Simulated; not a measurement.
# VBiO4 (Clinobisvanite): a sound gap and some common mistakes

How do typical input mistakes show in the output? The test case is VBiO4 (Clinobisvanite).

Calculated with an electronic-structure code; DFT, LDA, plane waves, PAW.

## 1. The starting structure

Symmetry: C2/c, No. 15, monoclinic system. Conventional cell: a = 7.247 Å, b = 11.697 Å, c = 5.090 Å, α = 90.00°, β = 134.22°, γ = 90.00°. V has 4 O at 1.69 to 1.77 Å nearest. Bi has 8 O at 2.35 to 2.63 Å nearest. Nearest to O lie 1 V at 1.77 Å and 2 Bi at 2.35 to 2.37 Å. Nearest to O lie 1 V at 1.69 Å and 2 Bi at 2.52 to 2.63 Å. Farther neighbours and most contacts between anions are not listed.

The cell and positions come from the Crystallography Open Database and are kept as given unless a step says otherwise. Spin-orbit coupling is left out unless a step names it. The default PAW set here is soft_2. Its files were made with PBE.

## 2. The sound run: LDA bands

The cheap functional maps the bands first; the places of the edges decide which points the dearer methods must see.

input.yaml

```yaml
crystal:
  lattice:
    - [3.6235830947, -5.8486, 0.0]
    - [3.6235830947, 5.8486, 0.0]
    - [-3.5500110127, 0.0, 3.6473943918]
  atoms:
    - { symbol: V, position: [0.87, 0.13, 0.75] }
    - { symbol: V, position: [0.13, 0.87, 0.25] }
    - { symbol: Bi, position: [0.3665, 0.6335, 0.75] }
    - { symbol: Bi, position: [0.6335, 0.3665, 0.25] }
    - { symbol: O, position: [0.9383, 0.3547, 0.6388] }
    - { symbol: O, position: [0.6453, 0.0617, 0.8612] }
    - { symbol: O, position: [0.0617, 0.6453, 0.3612] }
    - { symbol: O, position: [0.3547, 0.9383, 0.1388] }
    - { symbol: O, position: [0.8113, 0.7099, 0.8796] }
    - { symbol: O, position: [0.2901, 0.1887, 0.6204] }
    - { symbol: O, position: [0.1887, 0.2901, 0.1204] }
    - { symbol: O, position: [0.7099, 0.8113, 0.3796] }
kpoints:
  mp_grid: { grid: [6, 6, 6] }
  band_path:
    path:
      - [[0.0, 0.0, 0.0], [0.0, 0.0, 0.5], [-0.25874073, 0.25874073, 0.5]]
      - [[-0.74125927, -0.25874073, 0.5], [-0.5, -0.5, 0.5], [0.0, 0.0, 0.0], [-0.5, 0.5, 0.0]]
      - [[-0.5, 0.0, 0.5], [0.0, 0.0, 0.0], [-0.5, 0.0, 0.0]]
    npoints: 10
hamiltonian:
  xc: lda
scf:
  occupations: { method: fermi_dirac, width: 0.02 }
  n_extra_bands: 8
output:
  eigenvalues: true
  forces: true
  stress: true
  write_density: true
  write_potential: true
  elf: true
  volumetric_format: npy
```

The run is started by

```
> dft run input.yaml --threads 3 --pin off --max-ram 92160MiB --backend cuda --events-out ev --progress --plain --runs-dir out --devices 1 --max-vram 13GiB
```

Numbers of over 12 decimals in the logs are rounded to 6 here.

The program printed:

```text
scf.n_extra_bands = 8 over 52 filled bands (N_el = 104.0): the run solves 60 bands
GPUs: using 1 of 1 available (devices: 1).
Engine: dft, x86_64-unknown-linux-gnu
Pseudopotentials: kind: paw
Pseudopotential: V, paw, valence charge 13, recommended cutoff 420 eV (normal), V.paw
Pseudopotential: Bi, paw, valence charge 15, recommended cutoff 420 eV (normal), Bi.paw
Pseudopotential: O, paw, valence charge 6, recommended cutoff 420 eV (normal), O.paw
Functional definition: SPW92
  exchange = slater_x
  correlation = pw_c
device memory: the entry about to start is reckoned to put 4.9 GiB on a device that reports 29.4 GiB free (of which the cap on the GPU budget leaves the run 13.0 GiB)
GPU FFT provider: cuFFT
GPU libraries: cuBLAS 13.8.2, cuFFT 12.4.0, cuSOLVER 12.3.4
Crystal: 12 atoms, lattice volume = 154.598 Å³
Basis set: ecut = 420 eV, 3041 PW (Γ)
Bands: 60, of which v1, the nominal top of the filled ones, is band 52 counted from 1 (51 counted from 0)
Symmetry: 4 space group operations
Space group: C2/c (ITA 15), of the structure as read, at distance tolerance 5.4e-5 Å
k-points: 68 of 216
Non-local potential: V, projectors of the file, l = 0: 3, l = 1: 2, l = 2: 3, l = 3: 1
Non-local potential: Bi, projectors of the file, l = 0: 2, l = 1: 2, l = 2: 2, l = 3: 2
Non-local potential: O, projectors of the file, l = 0: 2, l = 1: 2, l = 2: 1
PAW form: soft (Blöchl's): semilocal exchange-correlation on the pseudo side does not see the compensation charge
PAW frozen core: V, regenerated for the run's functional, and the local potential with it (the file was generated under x = pbe(κ = 0.804, μ = 0.219515), c = pbe(β = 0.066725))
PAW frozen core: Bi, regenerated for the run's functional, and the local potential with it (the file was generated under x = pbe(κ = 0.804, μ = 0.219515), c = pbe(β = 0.066725))
PAW frozen core: O, regenerated for the run's functional, and the local potential with it (the file was generated under x = pbe(κ = 0.804, μ = 0.219515), c = pbe(β = 0.066725))
PAW one-centre angular grid: V, 590 points (default); XC on 64 Gauss nodes
PAW one-centre angular grid: Bi, 590 points (default); XC on 64 Gauss nodes
PAW one-centre angular grid: O, 110 points (default); XC on 64 Gauss nodes
Initial density: superposition of atomic densities (neutral atoms: chi_scale 0, normalization atom), corrected by the library's trained network
Initial wavefunctions: pseudopotential atomic-orbital guess
GPU buffer pool allocated for 82944 grid points (all kernels)
GPU transforms: local potential and band sums: pruned to the plane-wave sphere, on 45×45×36
Functional: x = slater, c = lda
[...]
SCF iter   7: F=—  HF=-34338.253018 eV  |F-HF|=—  |Δ(HF+E_count)|=   5.23e-4  Δρ=4.42e-5  dr2=3.00e-6  ethr=4.05e-8  ⟨swp⟩=3.0  Hψ=7890  notcnv=0  defer=213
SCF iter   8: F=—  HF=-34338.253018 eV  |F-HF|=—  |Δ(HF+E_count)|=   2.79e-7  Δρ=1.28e-5  dr2=2.95e-7  ethr=2.88e-9  ⟨swp⟩=2.9  Hψ=7163  notcnv=0  defer=213
SCF iter   9: F=-34338.253018 eV  HF=-34338.253018 eV  |F-HF|=2.07e-8  |Δ(HF+E_count)|=   4.63e-8  Δρ=4.16e-6  dr2=3.49e-8  ethr=9.62e-11  ⟨swp⟩=16.4  Hψ=44454  notcnv=0
SCF 1 converged in 9 iterations: F = -34338.253018 eV  dr2 = 3.49e-8
[...]
device memory: the entry about to start is reckoned to put 3.6 GiB on a device that reports 26.0 GiB free (of which the cap on the GPU budget leaves the run 13.0 GiB)
NSCF: frozen V_eff on 73 k-points
SCF converged after 9 iterations
Free energy (F): -34338.253018 eV
Harris-Foulkes:  -34338.253018 eV  (|F-HF|=2.07e-8)
Internal energy: -34338.253018 eV  (E = F + TS)
E sigma→0 (E₀):  -34338.253018 eV
Fermi energy:    9.234945 eV
--- Per-component energies (eV) ---
  E_band       = -722.641269
  E_kinetic    = 2659.928035
  E_local      = -8102.323928  (includes V_loc(G=0)·N_el)
  E_nonlocal   = 1444.071685
  E_hartree    = 2948.685265
  E_xc         = -1138.525902
  E_vxc        = -1362.901614  (∫ρ·V_xc dr)
  E_paw        = -23997.373292  (= ΣΔE_a)
  E_vpaw       = -1258.813493  (= ΣTr[D̂ρ^β])
  E_aug_tail   = 0.019169  (compensation charges beyond the density's cutoff)
  E_ewald      = -8154.191953
  E_core_change = 1.457902  (= ΣΔE_core)
  E_smearing   = -0.000000  (= −TS)
  E_closure    = -0.000000  (closes the sum)
  Σ components = -34338.253018   (vs F -34338.253018, Δ=0.00e0)
--- Forces (eV/Å), atoms counted from 1 ---
  atom   1  V     -0.00000000     0.04990529    -0.00000000
  atom   2  V      0.00000000    -0.04990529     0.00000000
  atom   3  Bi    -0.00000000    -0.12729295    -0.00000000
  atom   4  Bi     0.00000000     0.12729295     0.00000000
  atom   5  O     -0.26513543    -0.15950452     0.06756492
  atom   6  O      0.26513543    -0.15950452    -0.06756492
  atom   7  O      0.26513543     0.15950452    -0.06756492
  atom   8  O     -0.26513543     0.15950452     0.06756492
  atom   9  O      0.05834679    -0.14945931     0.10107461
  atom  10  O     -0.05834679    -0.14945931    -0.10107461
  atom  11  O     -0.05834679     0.14945931    -0.10107461
  atom  12  O      0.05834679     0.14945931     0.10107461
  max |Σ_I F_I| component: 1.39e-17 eV/Å
--- Stress (GPa, compression-positive) ---
       -6.531444       0.000000       0.041929
        0.000000      -6.358154      -0.000000
        0.041928      -0.000000      -6.546935
  P = ⅓ Tr σ = -6.4788 GPa (-64.788 kbar)
--- Band table (eV; the first three rows and the last of 68) ---
  k-point 0: bands = [... 48 lower, 7.1428, 7.4507, 7.5069, 7.6654, 10.6044, 11.0443, 11.3616, 11.5450, ... 4 higher]
  k-point 1: bands = [... 48 lower, 7.2069, 7.4358, 7.5246, 7.7268, 10.6656, 11.0199, 11.0607, 11.1970, ... 4 higher]
  k-point 2: bands = [... 48 lower, 7.2103, 7.2974, 7.5122, 8.1542, 10.5415, 10.9486, 11.0590, 11.3375, ... 4 higher]
  k-point 67: bands = [... 48 lower, 7.2735, 7.2735, 7.8245, 7.8245, 11.0240, 11.0240, 11.2018, 11.2018, ... 4 higher]
```

The job ended after 30 s (1 × NVIDIA H100 80GB HBM3 (shared by 6 runs) with 3 threads of AMD EPYC 7R13 (Zen 3), shared host; peak memory 1.1 GiB; 58 s of CPU time).

In the SCF lines HF is the Harris–Foulkes energy and dr2 the Hartree energy of the density residual, in eV; the loop may stop once dr2 is under the threshold and the program's other checks hold. Hψ counts applications of the Hamiltonian.

Numbers from this step:

```
pressure             : -6.479 GPa
filled bands         : 52
gap                  : 2.176 eV
valence top at       : k = (0.000, 0.000, 0.333)
conduction bottom at : k = (0.167, 0.167, 0.167)
least direct gap     : 2.252 eV
```

The gap is indirect, with the least direct gap 0.08 eV higher. The pressure of -6 GPa says that this functional would shrink the cell; it is kept.

## 3. Faulty input 1

input.yaml, the sections that differ from step 2:

```yaml
kpoints:
  mp_grid: { grid: [6, 6, 6] }
  band_path:
    path:
      - [0.0, 0.0, 0.0]
      - [0.0, 0.0, 0.5]
      - [-0.25874073, 0.25874073, 0.5]
      - [-0.74125927, -0.25874073, 0.5]
      - [-0.5, -0.5, 0.5]
      - [-0.5, 0.5, 0.0]
      - [-0.5, 0.0, 0.5]
      - [-0.5, 0.0, 0.0]
      - [0.0, 0.0, 0.3333333333]
      - [0.1666666667, 0.1666666667, 0.1666666667]
    npoints: 1
scf:
  occupations: { method: fixed }
  n_extra_bands: 8
  max_iter: 2
# crystal, hamiltonian, output: as in step 2
```

The program printed:

```text
scf.n_extra_bands = 8 over 52 filled bands (N_el = 104.0): the run solves 60 bands
GPUs: using 1 of 1 available (devices: 1).
Engine: dft, x86_64-unknown-linux-gnu
Pseudopotentials: kind: paw
Pseudopotential: V, paw, valence charge 13, recommended cutoff 420 eV (normal), V.paw
Pseudopotential: Bi, paw, valence charge 15, recommended cutoff 420 eV (normal), Bi.paw
Pseudopotential: O, paw, valence charge 6, recommended cutoff 420 eV (normal), O.paw
Functional definition: SPW92
  exchange = slater_x
  correlation = pw_c
device memory: the entry about to start is reckoned to put 4.9 GiB on a device that reports 33.4 GiB free (of which the cap on the GPU budget leaves the run 13.0 GiB)
GPU FFT provider: cuFFT
GPU libraries: cuBLAS 13.8.2, cuFFT 12.4.0, cuSOLVER 12.3.4
Crystal: 12 atoms, lattice volume = 154.598 Å³
Basis set: ecut = 420 eV, 3041 PW (Γ)
Bands: 60, of which v1, the nominal top of the filled ones, is band 52 counted from 1 (51 counted from 0)
Symmetry: 4 space group operations
Space group: C2/c (ITA 15), of the structure as read, at distance tolerance 5.4e-5 Å
k-points: 68 of 216
Non-local potential: V, projectors of the file, l = 0: 3, l = 1: 2, l = 2: 3, l = 3: 1
Non-local potential: Bi, projectors of the file, l = 0: 2, l = 1: 2, l = 2: 2, l = 3: 2
Non-local potential: O, projectors of the file, l = 0: 2, l = 1: 2, l = 2: 1
PAW form: soft (Blöchl's): semilocal exchange-correlation on the pseudo side does not see the compensation charge
PAW frozen core: V, regenerated for the run's functional, and the local potential with it (the file was generated under x = pbe(κ = 0.804, μ = 0.219515), c = pbe(β = 0.066725))
PAW frozen core: Bi, regenerated for the run's functional, and the local potential with it (the file was generated under x = pbe(κ = 0.804, μ = 0.219515), c = pbe(β = 0.066725))
PAW frozen core: O, regenerated for the run's functional, and the local potential with it (the file was generated under x = pbe(κ = 0.804, μ = 0.219515), c = pbe(β = 0.066725))
PAW one-centre angular grid: V, 590 points (default); XC on 64 Gauss nodes
PAW one-centre angular grid: Bi, 590 points (default); XC on 64 Gauss nodes
PAW one-centre angular grid: O, 110 points (default); XC on 64 Gauss nodes
Initial density: superposition of atomic densities (neutral atoms: chi_scale 0, normalization atom), corrected by the library's trained network
Initial wavefunctions: pseudopotential atomic-orbital guess
GPU buffer pool allocated for 82944 grid points (all kernels)
GPU transforms: local potential and band sums: pruned to the plane-wave sphere, on 45×45×36
Functional: x = slater, c = lda
SCF iter   1: F=—  HF=-34338.367683 eV  |F-HF|=—  |Δ(HF+E_count)|=         —  Δρ=1.91e-2  dr2=5.25e-1  ethr=1.77e-3  ⟨swp⟩=8.9  Hψ=38133  notcnv=0
preconditioner: auto → Resta (q_TF=auto, 2.554 Å⁻¹)  ε∞=5.5  [insulator: Δε(μ)=2.031 eV  Ē_g=13.187 eV  n_scr=36 (ndim 8)  ℏωp=28.0 eV  f_vac=0.029  ε∞_Penn≈5.5]
SCF iter   2: F=—  HF=-34338.307032 eV  |F-HF|=—  |Δ(HF+E_count)|=   6.07e-2  Δρ=1.59e-2  dr2=4.14e-1  ethr=5.05e-4  ⟨swp⟩=7.3  Hψ=27270  notcnv=0
Error: did not converge after 2 iterations: dr2 = 4.14e-1 (threshold 1.00e-7), under the density mixer `msr1`, which `scf.mixing.algorithm: auto` chose by the deck's other keys (type `scf.mixing.algorithm: msr1` to keep it); at k-index 21, counted from 0 in this SCF's own list of k-points, the highest band that the last eigensolve's fill by count filled, 8.071258 eV, and the lowest that it left empty, 10.511387 eV, l [...]
```

The job ended after 13 s (1 × NVIDIA H100 80GB HBM3 (shared by 6 runs) with 3 threads; peak memory 0.91 GiB).

What is the fault?

The run stopped without converging, so none of its numbers is a property of the system.

The program's message: “Error: did not converge after 2 iterations: dr2 = 4.14e-1 (threshold 1.00e-7), under the density mixer `msr1`, which `scf.mixing.algorithm: auto` chose by the deck's other keys (type `scf.mixing.algor …”

The fault: too few SCF iterations. The loop ends before the density is self-consistent.

## 4. Faulty input 2

input.yaml

```yaml
crystal:
  lattice:
    - [6.8475795496, -11.0522520685, 0.0]
    - [6.8475795496, 11.0522520685, 0.0]
    - [-6.708548466, 0.0, 6.8925763792]
  atoms:
    - { symbol: V, position: [0.87, 0.13, 0.75] }
    - { symbol: V, position: [0.13, 0.87, 0.25] }
    - { symbol: Bi, position: [0.3665, 0.6335, 0.75] }
    - { symbol: Bi, position: [0.6335, 0.3665, 0.25] }
    - { symbol: O, position: [0.9383, 0.3547, 0.6388] }
    - { symbol: O, position: [0.6453, 0.0617, 0.8612] }
    - { symbol: O, position: [0.0617, 0.6453, 0.3612] }
    - { symbol: O, position: [0.3547, 0.9383, 0.1388] }
    - { symbol: O, position: [0.8113, 0.7099, 0.8796] }
    - { symbol: O, position: [0.2901, 0.1887, 0.6204] }
    - { symbol: O, position: [0.1887, 0.2901, 0.1204] }
    - { symbol: O, position: [0.7099, 0.8113, 0.3796] }
kpoints:
  mp_grid: { grid: [2, 2, 2] }
hamiltonian:
  xc: lda
scf:
  occupations: { method: fermi_dirac, width: 0.1 }
  n_extra_bands: 8
  max_iter: 50
output:
  eigenvalues: true
  forces: true
  stress: true
```

The program printed:

```text
scf.n_extra_bands = 8 over 52 filled bands (N_el = 104.0): the run solves 60 bands
GPUs: using 1 of 1 available (devices: 1).
Engine: dft, x86_64-unknown-linux-gnu
Pseudopotentials: kind: paw
Pseudopotential: V, paw, valence charge 13, recommended cutoff 420 eV (normal), V.paw
Pseudopotential: Bi, paw, valence charge 15, recommended cutoff 420 eV (normal), Bi.paw
Pseudopotential: O, paw, valence charge 6, recommended cutoff 420 eV (normal), O.paw
Functional definition: SPW92
  exchange = slater_x
  correlation = pw_c
device memory: the entry about to start is reckoned to put 7.1 GiB on a device that reports 37.9 GiB free (of which the cap on the GPU budget leaves the run 13.0 GiB)
GPU FFT provider: cuFFT
GPU libraries: cuBLAS 13.8.2, cuFFT 12.4.0, cuSOLVER 12.3.4
Crystal: 12 atoms, lattice volume = 1043.277 Å³
Basis set: ecut = 420 eV, 20371 PW (Γ)
Bands: 60, of which v1, the nominal top of the filled ones, is band 52 counted from 1 (51 counted from 0)
Symmetry: 4 space group operations
Space group: C2/c (ITA 15), of the structure as read, at distance tolerance 1.0e-4 Å
k-points: 6 of 8
Non-local potential: V, projectors of the file, l = 0: 3, l = 1: 2, l = 2: 3, l = 3: 1
Non-local potential: Bi, projectors of the file, l = 0: 2, l = 1: 2, l = 2: 2, l = 3: 2
Non-local potential: O, projectors of the file, l = 0: 2, l = 1: 2, l = 2: 1
PAW form: soft (Blöchl's): semilocal exchange-correlation on the pseudo side does not see the compensation charge
PAW frozen core: V, regenerated for the run's functional, and the local potential with it (the file was generated under x = pbe(κ = 0.804, μ = 0.219515), c = pbe(β = 0.066725))
PAW frozen core: Bi, regenerated for the run's functional, and the local potential with it (the file was generated under x = pbe(κ = 0.804, μ = 0.219515), c = pbe(β = 0.066725))
PAW frozen core: O, regenerated for the run's functional, and the local potential with it (the file was generated under x = pbe(κ = 0.804, μ = 0.219515), c = pbe(β = 0.066725))
PAW one-centre angular grid: V, 590 points (default); XC on 64 Gauss nodes
PAW one-centre angular grid: Bi, 590 points (default); XC on 64 Gauss nodes
PAW one-centre angular grid: O, 110 points (default); XC on 64 Gauss nodes
Initial density: superposition of atomic densities (neutral atoms: chi_scale 0, normalization atom), corrected by the library's trained network
Initial wavefunctions: pseudopotential atomic-orbital guess
GPU buffer pool allocated for 583200 grid points (all kernels)
GPU transforms: local potential and band sums: pruned to the plane-wave sphere, on 90×90×72
Functional: x = slater, c = lda
SCF iter   1: F=—  HF=-34281.556865 eV  |F-HF|=—  |Δ(HF+E_count)|=         —  Δρ=1.97e-1  dr2=9.54e2  ethr=1.77e-3  ⟨swp⟩=6.0  Hψ=1181  notcnv=0
preconditioner: auto → LDOS  [metal: Δε(μ)=0.071 eV  Ē_g=1.297 eV  σ=0.100 eV  W_gap=0.17  n_scr=106 (ndim 8)  ℏωp=8.3 eV  f_vac=0.547  D(μ)=40.17/eV (n_scr^D=312)  β→1.0]
SCF iter   2: F=—  HF=-34358.413878 eV  |F-HF|=—  |Δ(HF+E_count)|=    7.69e1  Δρ=1.37e-1  dr2=4.36e2  ethr=1.77e-3  ⟨swp⟩=5.2  Hψ=1373  notcnv=0
SCF iter   3: F=—  HF=-34326.847268 eV  |F-HF|=—  |Δ(HF+E_count)|=    3.16e1  Δρ=1.30e-1  dr2=4.05e2  ethr=1.77e-3  ⟨swp⟩=7.3  Hψ=1018  notcnv=0
SCF iter   4: F=—  HF=-34283.330521 eV  |F-HF|=—  |Δ(HF+E_count)|=    4.35e1  Δρ=1.09e-1  dr2=2.26e2  ethr=1.77e-3  ⟨swp⟩=8.7  Hψ=1264  notcnv=0
SCF iter   5: F=—  HF=-34284.759093 eV  |F-HF|=—  |Δ(HF+E_count)|=    1.43e0  Δρ=1.16e-1  dr2=2.73e2  ethr=1.77e-3  ⟨swp⟩=6.5  Hψ=848  notcnv=0  defer=2
SCF iter   6: F=—  HF=-34282.677269 eV  |F-HF|=—  |Δ(HF+E_count)|=    2.08e0  Δρ=1.13e-1  dr2=2.53e2  ethr=1.77e-3  ⟨swp⟩=6.2  Hψ=584  notcnv=0
SCF iter   7: F=—  HF=-34307.222273 eV  |F-HF|=—  |Δ(HF+E_count)|=    2.45e1  Δρ=1.71e-1  dr2=8.01e2  ethr=1.77e-3  ⟨swp⟩=5.2  Hψ=982  notcnv=1  recentre
SCF iter   8: F=—  HF=-34273.422776 eV  |F-HF|=—  |Δ(HF+E_count)|=    3.38e1  Δρ=9.34e-2  dr2=1.83e2  ethr=1.77e-3  ⟨swp⟩=3.0  Hψ=899  notcnv=0
SCF iter   9: F=—  HF=-34269.134265 eV  |F-HF|=—  |Δ(HF+E_count)|=    4.29e0  Δρ=9.71e-2  dr2=2.73e2  ethr=1.77e-3  ⟨swp⟩=3.0  Hψ=792  notcnv=0
SCF iter  10: F=—  HF=-34292.102934 eV  |F-HF|=—  |Δ(HF+E_count)|=    2.30e1  Δρ=2.27e-1  dr2=1.09e3  ethr=1.77e-3  ⟨swp⟩=3.7  Hψ=1310  notcnv=0  recentre
[...]
SCF iter  41: F=—  HF=-34263.843511 eV  |F-HF|=—  |Δ(HF+E_count)|=   6.83e-6  Δρ=2.82e-4  dr2=7.58e-4  ethr=1.00e-9  ⟨swp⟩=4.5  Hψ=641  notcnv=0
SCF iter  42: F=—  HF=-34263.843507 eV  |F-HF|=—  |Δ(HF+E_count)|=   3.42e-6  Δρ=2.70e-4  dr2=6.93e-4  ethr=1.00e-9  ⟨swp⟩=3.2  Hψ=450  notcnv=0
[...]
SCF iter  46: F=—  HF=-34263.843474 eV  |F-HF|=—  |Δ(HF+E_count)|=   3.14e-7  Δρ=5.69e-5  dr2=2.54e-5  ethr=1.00e-9  ⟨swp⟩=4.5  Hψ=692  notcnv=0
SCF iter  47: F=—  HF=-34263.843473 eV  |F-HF|=—  |Δ(HF+E_count)|=   1.01e-6  Δρ=3.04e-5  dr2=1.23e-5  ethr=1.00e-9  ⟨swp⟩=5.3  Hψ=752  notcnv=0
SCF iter  48: F=—  HF=-34263.843473 eV  |F-HF|=—  |Δ(HF+E_count)|=   2.14e-7  Δρ=1.87e-5  dr2=4.49e-6  ethr=1.00e-9  ⟨swp⟩=1.0  Hψ=999  notcnv=0
SCF iter  49: F=—  HF=-34263.844002 eV  |F-HF|=—  |Δ(HF+E_count)|=   5.29e-4  Δρ=4.23e-4  dr2=3.47e-3  ethr=1.00e-9  ⟨swp⟩=3.8  Hψ=1111  notcnv=0  recentre
SCF iter  50: F=—  HF=-34263.843998 eV  |F-HF|=—  |Δ(HF+E_count)|=   3.54e-6  Δρ=4.15e-4  dr2=3.36e-3  ethr=1.00e-9  ⟨swp⟩=1.2  Hψ=851  notcnv=0
Error: did not converge after 50 iterations: dr2 = 3.36e-3 (threshold 1.00e-7), under the density mixer `msr1`, which `scf.mixing.algorithm: auto` chose by the deck's other keys (type `scf.mixing.algorithm: msr1` to keep it); the highest band holds charge, and too few bands can keep an SCF from converging: raise `scf.n_extra_bands` (try 68 bands in all); raise `scf.max_iter`, which need not help a stalled SCF, or adj [...]
```

The job ended after 18 s (1 × NVIDIA H100 80GB HBM3 (shared by 6 runs) with 3 threads; peak memory 1.1 GiB).

What is wrong here?

Residual by cycle:

cycle, log10 residual and a bar from the least value:
```
        1        3.0 ##############################
        5        2.4 ############################
       10        3.0 ##############################
       14        2.4 ############################
       19        0.8 #####################
       23       -1.7 ############
       28       -2.9 #######
       32       -4.7 
       37       -3.2 ######
       41       -3.1 ######
       46       -4.6 
       50       -2.5 #########
```

No converged result was reached; the numbers in the log don't describe the system.

After 50 cycles the residual stands at 0.0034, against 0.011 at cycle 26 and a least value of 1.0e-6. The cap of 50 cycles in the input ended the loop.

The program's message: “Error: did not converge after 50 iterations: dr2 = 3.36e-3 (threshold 1.00e-7), under the density mixer `msr1`, which `scf.mixing.algorithm: auto` chose by the deck's other keys (type `scf.mixing.algo …”

The fault: lattice typed in bohr. The numbers were read as ångström, so the cell is 1.89 times too long in every direction and the atoms are nearly free.

[end of part 1 of 2]

[Paths, hosts, dates, memory and timing lines, banners, echoed tables and standing remarks are left out of the program output.]

[Logs are printed without paths, hosts, clocks, repeated set-up lines and the standing remarks that a program may print on its own settings, such as how far it seeks lower states.]

[Runs of the session that timed out or met a known fault of the program may be left out.]

[Cells called generated may have been cut or substituted from an entry of the Crystallography Open Database or the Materials Project.]

[Hosts, paths, dates, database ids (printed as entryN), source tags and the programs' standing remarks are cut or masked in the printed files.]
